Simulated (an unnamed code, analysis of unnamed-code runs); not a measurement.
# Charge state +1 of Al_i (6-fold void) in SrAl2S4 (Cccm), part 2 of 2

One charge state (+1) of a self-interstitial in SrAl2S4 (Cccm), run in a cell of 56 host atoms with 1 Al put in.

unnamed code; plane-wave PAW DFT, PBEsol; relaxation and single points of a defect supercell at fixed charge in a uniform background.

So far: The structure; Relaxation, PBEsol.

### 3. Single point on the relaxed structure

Level of this step: plane-wave PAW DFT, PBEsol; single point of a charged defect supercell on the structure relaxed with PBEsol (unnamed code).

This run also reports how far each state near the gap is spread.

File qp1.point/input.yaml:

```yaml
crystal:
  checkpoint: "../qp1.relax_smeared.run"
  host: checkpoint
total_charge: 1
basis:
  ecutwfc: 420
  xc_grid: 2
hamiltonian:
  xc: pbesol
kpoints:
  mp_grid: { grid: [1, 1, 1] }
scf:
  occupations: { method: fermi_dirac, width: 0.01 }
  max_iter: 80
output:
  forces: true
  eigenvalues: true
  charged_corrections:
    epsilon: [5.15, 4.65, 4.64]
    static_epsilon: [9.32, 8.46, 7.92]
    defect_position: [0.110877, 0.110877, 0.889123]
  eigenstates: { localisation: true }
  populations: true
  band_densities: [{ bands: [v1, v1] }, { bands: [c1, c1] }]
  write_density: true
  write_potential: true
  volumetric_format: npy
  elf: true
checkpoint:
  read: "../qp1.relax_smeared.run"
  write: "../qp1.point.run"
  compress: false
  write_wavefunctions: false
  write_every: 100000
```

The run is started by

```bash
dft run input.yaml --threads 4 --pin off --max-ram 7536MiB --backend cpu --events-out ev --progress --plain --runs-dir out
```

Numbers of over 12 decimals in the logs are rounded to 6 here.

Output:

```text
[...]
crystal.checkpoint: the structure is that of <dir>, a `relax` run, at its step 6: its result, under pbesol at a charge of 1 e; 57 atoms read, 0 with a starting moment; crystal.structure_sha256 for this input is
[...]
Crystal: 57 atoms, lattice volume = 1277.713 Å³
Basis set: ecut = 420 eV, 24919 PW (Γ), exchange–correlation on 200×162×160 points (8 copies of the dense FFT grid, shifted against one another)
Bands: 218, of which v1, the nominal top of the filled ones, is band 161 counted from 1 (160 counted from 0)
Symmetry: 1 space group operations
[...]
k-points: 1
[...]
Stability of the state it starts from, as read at its close in the unpolarized treatment: not read negative (Ritz values of 1 − χ₀K, real part plus size of imaginary part, from 1.1 to 1.7, by its mixing steps under no symmetry)
[...]
SCF iter   1: F=—  HF=-65259.118823 eV  |F-HF|=—  |Δ(HF+E_count)|=         —  Δρ=7.12e-7  dr2=1.44e-8  ethr=1.41e-11  ⟨swp⟩=5.0  Hψ=528  notcnv=0
[...]
SCF iter   2: F=-65259.118823 eV  HF=-65259.118823 eV  |F-HF|=7.07e-9  |Δ(HF+E_count)|=   5.83e-9  Δρ=3.94e-7  dr2=3.72e-9  ethr=4.46e-12  ⟨swp⟩=8.0  Hψ=1156  notcnv=0
SCF 1 converged in 2 iterations: F = -65259.118823 eV  dr2 = 3.72e-9
[...]
SCF converged after 2 iterations
Free energy (F): -65259.118823 eV
[...]
Internal energy: -65259.118823 eV  (E = F + TS)
E sigma→0 (E₀):  -65259.118823 eV
Fermi energy:    6.706543 eV
[...]
--- Forces (eV/Å), atoms counted from 1 ---
  atom   1  Sr    -0.00096026     0.00000492    -0.00047610
  atom   2  Sr     0.00443577    -0.00125022    -0.00141767
  atom   3  Sr    -0.00685667     0.00118000     0.00064234
  [... 23 atoms left out ...]
  atom  27  S      0.00167434    -0.00162987    -0.00331273
  [... 2 atoms left out ...]
  atom  30  S      0.00200773     0.00106053    -0.00341473
  [... 7 atoms left out ...]
  atom  38  S      0.00421557    -0.00092093    -0.00200217
  [... 3 atoms left out ...]
  atom  42  S     -0.00143141    -0.00221479    -0.00005293
  [... 1 atom left out ...]
  atom  44  S      0.00109955    -0.00028329    -0.00179588
  atom  45  S      0.00021411    -0.00129984    -0.00194510
  atom  46  S     -0.00302261     0.00321937    -0.00246069
  [... 10 atoms left out ...]
  atom  57  Al     0.00426215     0.00062762     0.00434724
  max |Σ_I F_I| component: 1.97e-5 eV/Å
[...]
F Makov-Payne    = n/a  (the rows are of the electrons' constant alone; dft place-levels tells what screens the charge)
[...]
--- Band table (eV) ---
[...]
--- Löwdin populations: 57 sites ---
  site symbol       q [e]
     0     Sr      8.3111
     1     Sr      8.3085
     2     Sr      8.3084
  [... 23 atoms left out ...]
    26      S      6.4627
  [... 2 atoms left out ...]
    29      S      6.4547
  [... 7 atoms left out ...]
    37      S      6.5357
  [... 3 atoms left out ...]
    41      S      6.5147
  [... 1 atom left out ...]
    43      S      6.5215
    44      S      6.4701
    45      S      6.4857
  [... 10 atoms left out ...]
    56     Al      3.0114
  spilling = 0.012296 (of n_electrons = 322.000000)
--- Band densities, each state counted as filled ---
  window                                       electrons  max residual (eV)  cut levels
  bands: [v1, v1]                               2.000000             1.6e-9           0
  bands: [c1, c1]                               2.000000             1.2e-5           0
```

Elapsed: 5 s, on 4 threads of Arm Neoverse V2, shared host; peak memory 1.3 GiB.

States next to the filling edge at the first k-point, on the run's own zero (eigenstates.tsv). The participation number counts the atoms that a state is spread over, of 57; bands count from 0.

| spin | band | energy (eV) | occupation | participation | largest share on | share |
| --- | --- | --- | --- | --- | --- | --- |
| both | 155 | 4.428 | 2.00 | 35.1 | S36 | 0.05 |
| both | 156 | 4.446 | 2.00 | 24.4 | S28 | 0.07 |
| both | 157 | 4.485 | 2.00 | 22.7 | S28 | 0.07 |
| both | 158 | 4.500 | 2.00 | 20.3 | S51 | 0.06 |
| both | 159 | 4.590 | 2.00 | 19.1 | S34 | 0.07 |
| both | 160 | 5.452 | 2.00 | 5.6 | Al57 | 0.39 |
| both | 161 | 7.962 | 0.00 | 7.2 | Al57 | 0.33 |
| both | 162 | 8.432 | 0.00 | 16.1 | Al57 | 0.19 |
| both | 163 | 8.485 | 0.00 | 38.4 | Sr7 | 0.08 |
| both | 164 | 8.555 | 0.00 | 46.2 | Sr4 | 0.04 |
| both | 165 | 8.585 | 0.00 | 24.0 | Al57 | 0.14 |

Under PBEsol at the zone centre alone, the highest filled state is spread over 6 of 57 atoms, and the lowest empty one, 2.51 eV above it, is spread over 7 of 57 atoms.

Valence electrons by atom (Löwdin), nearest atoms first, with the excess over far atoms of the same element, which can also hold differences between inequivalent host sites (the log counts sites from 0):

| atom | distance from the centre (Å) | electrons | excess |
| --- | --- | --- | --- |
| Al57 | 0.18 | 3.011 | 0.560 |
| S27 | 2.87 | 6.463 | -0.100 |
| S30 | 2.87 | 6.455 | -0.108 |
| S45 | 2.97 | 6.470 | -0.092 |
| S46 | 2.98 | 6.486 | -0.077 |
| S42 | 3.17 | 6.515 | -0.048 |
| S44 | 3.18 | 6.522 | -0.041 |
| Sr2 | 3.22 | 8.309 | -0.001 |

Smooth density of the highest filled band in the ac plane at fractional y = 0.111, through the centre, with atoms of Sr and Al and S within 0.45 Å of it.

Ten steps, logarithmic in the rise over the least value, from '0' (0.00 Å⁻³) to '9' (0.12 Å⁻³), each cell a mean:
```
67888864100000000000000000000000010013313
67888997520110000000000000000000000012212
46888899751011000000000000000000000001220
14789999974102200000000000000000000000222
32368999975201111000000000000000000000013
45534688875310011000000000000000000011111
34665235554200000000000000000000000001234
66456521222001110000000000000000000001245
57753542000134431000000000000000000000124
45663122100235542000000000000000000121012
13343200100123431000000000000000000233100
01122100000001101111110000000000000022200
00011100000000001222111100000000000000000
00000000000000001222111100000000000001100
11000000000000000121110000000000000001332
33210000000000000011000001100000000001344
55421000000000000000000000000110000000245
56543110000000000000000000001221000000013
34554210000000000000001210001233200011223
66532110000000000000000121001234420111234
57876300000000000000000001001234542233213
13677531000000000000000000000124554244300
44323321000000000000000000000012343145412
67776410000000000000000000000001221035413
```
Columns run along a (14.7 Å), rows up along c (11.9 Å). Atoms in or near the plane, at fractional coordinates: Sr at (0.62, 0.38), Sr at (0.62, 0.87), Al at (0.88, 0.38), Al at (0.88, 0.88), Al at (0.37, 0.37), Al at (0.37, 0.87), S at (0.34, 0.07), S at (0.34, 0.57), S at (0.08, 0.16), S at (0.08, 0.67), S at (0.58, 0.17), S at (0.58, 0.67), Al at (0.11, 0.90).

Smooth density of the lowest empty band in the ac plane at fractional y = 0.111, through the centre, with atoms of Sr and Al and S within 0.45 Å of it.

Values in units of 1e-2 Å⁻³, 13 rows by 16 columns, each cell a mean:
```
1.7 2.4 1.0 0.1 0.0 0.0 0.0 0.0 0.1 0.0 0.1 0.0 0.1 0.1 0.3 0.2
0.2 0.7 0.8 0.2 0.0 0.0 0.0 0.0 0.0 0.0 0.0 0.0 0.0 0.0 0.0 0.0
0.3 1.2 3.8 2.0 0.2 0.0 0.0 0.0 0.0 0.0 0.0 0.0 0.0 0.0 0.0 0.2
0.7 0.5 1.2 1.9 0.6 0.0 0.0 0.0 0.1 0.0 0.0 0.0 0.0 0.0 0.1 0.2
0.7 0.3 0.1 0.3 0.2 0.0 0.0 0.0 0.0 0.0 0.0 0.0 0.0 0.0 0.1 0.5
0.5 0.3 0.0 0.0 0.0 0.4 0.1 0.0 0.0 0.0 0.0 0.0 0.0 0.0 0.1 0.2
0.1 0.1 0.0 0.0 0.0 0.1 0.1 0.1 0.0 0.1 0.0 0.0 0.0 0.0 0.1 0.0
0.1 0.0 0.0 0.0 0.0 0.0 0.1 0.2 0.1 0.2 0.1 0.0 0.0 0.0 0.3 0.3
0.3 0.1 0.0 0.0 0.0 0.0 0.0 0.1 0.1 0.0 0.1 0.1 0.0 0.0 0.1 0.5
0.2 0.2 0.1 0.0 0.0 0.0 0.0 0.0 0.0 0.0 0.1 0.1 0.0 0.0 0.0 0.1
1.2 0.3 0.1 0.0 0.0 0.0 0.0 0.1 0.1 0.0 0.1 0.4 0.3 0.0 0.0 0.2
0.5 0.5 0.1 0.0 0.0 0.0 0.0 0.0 0.0 0.1 0.1 0.3 0.6 0.2 0.1 0.3
3.3 2.1 0.2 0.0 0.0 0.0 0.0 0.0 0.0 0.0 0.1 0.1 0.3 0.1 0.7 0.6
```
Columns run along a (14.7 Å), rows up along c (11.9 Å). Atoms in or near the plane, at fractional coordinates: Sr at (0.62, 0.38), Sr at (0.62, 0.87), Al at (0.88, 0.38), Al at (0.88, 0.88), Al at (0.37, 0.37), Al at (0.37, 0.87), S at (0.34, 0.07), S at (0.34, 0.57), S at (0.08, 0.16), S at (0.08, 0.67), S at (0.58, 0.17), S at (0.58, 0.67), Al at (0.11, 0.90).

ELF in the ac plane at fractional y = 0.111, through the centre, with atoms of Sr and Al and S within 0.45 Å of it. It is the smooth field of the valence electrons, not physical close to the nuclei.

Values, 13 rows by 16 columns, each cell a mean:
```
0.51 0.52 0.50 0.07 0.17 0.43 0.78 0.61 0.26 0.73 0.40 0.06 0.17 0.32 0.71 0.50
0.31 0.56 0.73 0.38 0.19 0.17 0.15 0.30 0.15 0.67 0.55 0.35 0.17 0.15 0.09 0.30
0.65 0.54 0.81 0.59 0.08 0.18 0.18 0.72 0.59 0.38 0.71 0.61 0.06 0.14 0.17 0.76
0.73 0.70 0.37 0.20 0.29 0.22 0.15 0.68 0.74 0.74 0.31 0.14 0.32 0.26 0.11 0.60
0.72 0.71 0.73 0.15 0.71 0.85 0.51 0.26 0.72 0.65 0.75 0.16 0.73 0.87 0.52 0.22
0.27 0.75 0.72 0.14 0.49 0.75 0.78 0.45 0.28 0.73 0.76 0.15 0.43 0.82 0.84 0.42
0.09 0.12 0.16 0.04 0.18 0.70 0.82 0.67 0.17 0.41 0.22 0.06 0.16 0.64 0.85 0.64
0.07 0.01 0.01 0.04 0.21 0.18 0.47 0.42 0.24 0.75 0.63 0.15 0.19 0.13 0.34 0.38
0.27 0.05 0.00 0.02 0.13 0.23 0.08 0.45 0.26 0.53 0.64 0.56 0.09 0.19 0.09 0.49
0.81 0.59 0.10 0.06 0.11 0.10 0.22 0.78 0.81 0.56 0.41 0.38 0.08 0.08 0.19 0.76
0.67 0.67 0.55 0.17 0.70 0.60 0.19 0.46 0.67 0.61 0.59 0.10 0.61 0.65 0.20 0.44
0.60 0.80 0.80 0.16 0.66 0.84 0.77 0.25 0.60 0.82 0.82 0.18 0.58 0.87 0.76 0.23
0.39 0.58 0.45 0.09 0.31 0.77 0.77 0.63 0.09 0.36 0.49 0.12 0.25 0.79 0.82 0.56
```
Columns run along a (14.7 Å), rows up along c (11.9 Å). Atoms in or near the plane, at fractional coordinates: Sr at (0.62, 0.38), Sr at (0.62, 0.87), Al at (0.88, 0.38), Al at (0.88, 0.88), Al at (0.37, 0.37), Al at (0.37, 0.87), S at (0.34, 0.07), S at (0.34, 0.57), S at (0.08, 0.16), S at (0.08, 0.67), S at (0.58, 0.17), S at (0.58, 0.67), Al at (0.11, 0.90).

From the caveats of place-levels on the PBEsol run of this state at the zone centre alone, each cut to its opening words:

- charge +1: it parts from the run at its places by a charge that spreads by about 2 Å along one vector (1.6 Å or more is wide), by its potential at epsilon [5.15, 4.65, [...]
- charge +1: its only k-point is the zone centre, where a defect's energies can be off by tenths of an eV or more
- charge +1: the far atoms show a dipole or second moment of the defect's charge, for which the correction takes or leaves out 0.057 eV: further moments aren't read, and [...]
- charge +1: its displacements don't fall off away from the defect: farther atoms stand 0.046 Å off the host's places

### 4. Outcome

| Item | Value |
| --- | --- |
| charge | +1 |
| total moment | none, the run has no spin polarisation |
| energy gained in the first finished relaxation of this state as set up | 1.13 eV, from the start as set up |
| largest displacement from the places given at the start | 0.26 Å |
| neighbours of Al57 | S 2.72, S 2.76, S 2.88, S 3.01, S 3.19, Sr 3.25, Sr 3.25, S 3.30 Å |
| highest filled state at the first k-point | spread over 6 of 57 atoms |
| lowest empty state at the first k-point | 2.51 eV above it, spread over 7 of 57 atoms |

**Reading.** At charge +1 the cell relaxes by 1.13 eV from its start (a figure that depends in part on that start) in its first finished relaxation; after the last one (PBEsol) atoms stand up to 0.26 Å from the places given at the start; at the first k-point the highest filled state is spread over 6 of 57 atoms and the lowest empty one lies 2.51 eV above it. place-levels (PBEsol) holds charge +1 at 0 μB, and puts (+2/+1) at 0.75 eV above the valence top, with a gap of 3.80 eV. The energy fell by 1.133 eV from the randomly displaced start; against the sites as typed, Sr3 ends farthest off, by 0.26 Å, once the mean shift is taken out. Against a neutral run at the same places, place-levels reads the difference in charge as wide (2.02 Å where it is widest against the cell, wide from 1.60 Å); the carrier so read can be that of either run. Keep in mind: sampling at the zone centre alone can move energies of charged and open-shell states by tenths of an eV or more in cells of this size; PBEsol makes the gap too small and tends to spread out bound carriers.

[Logs are printed without paths, hosts, clocks, repeated set-up lines and the standing remarks that a program may print on its own settings, such as how far it seeks lower states.]

[Hosts, paths, dates, database ids (printed as entryN), source tags and the programs' standing remarks are cut or masked in the printed files.]

[A defect's name tells the site on which it was built; relaxed atoms can leave that site.]

[For some hosts the program warned that the k-mesh of the response run may be too coarse for force constants and the static dielectric constant; such warnings are not shown here.]
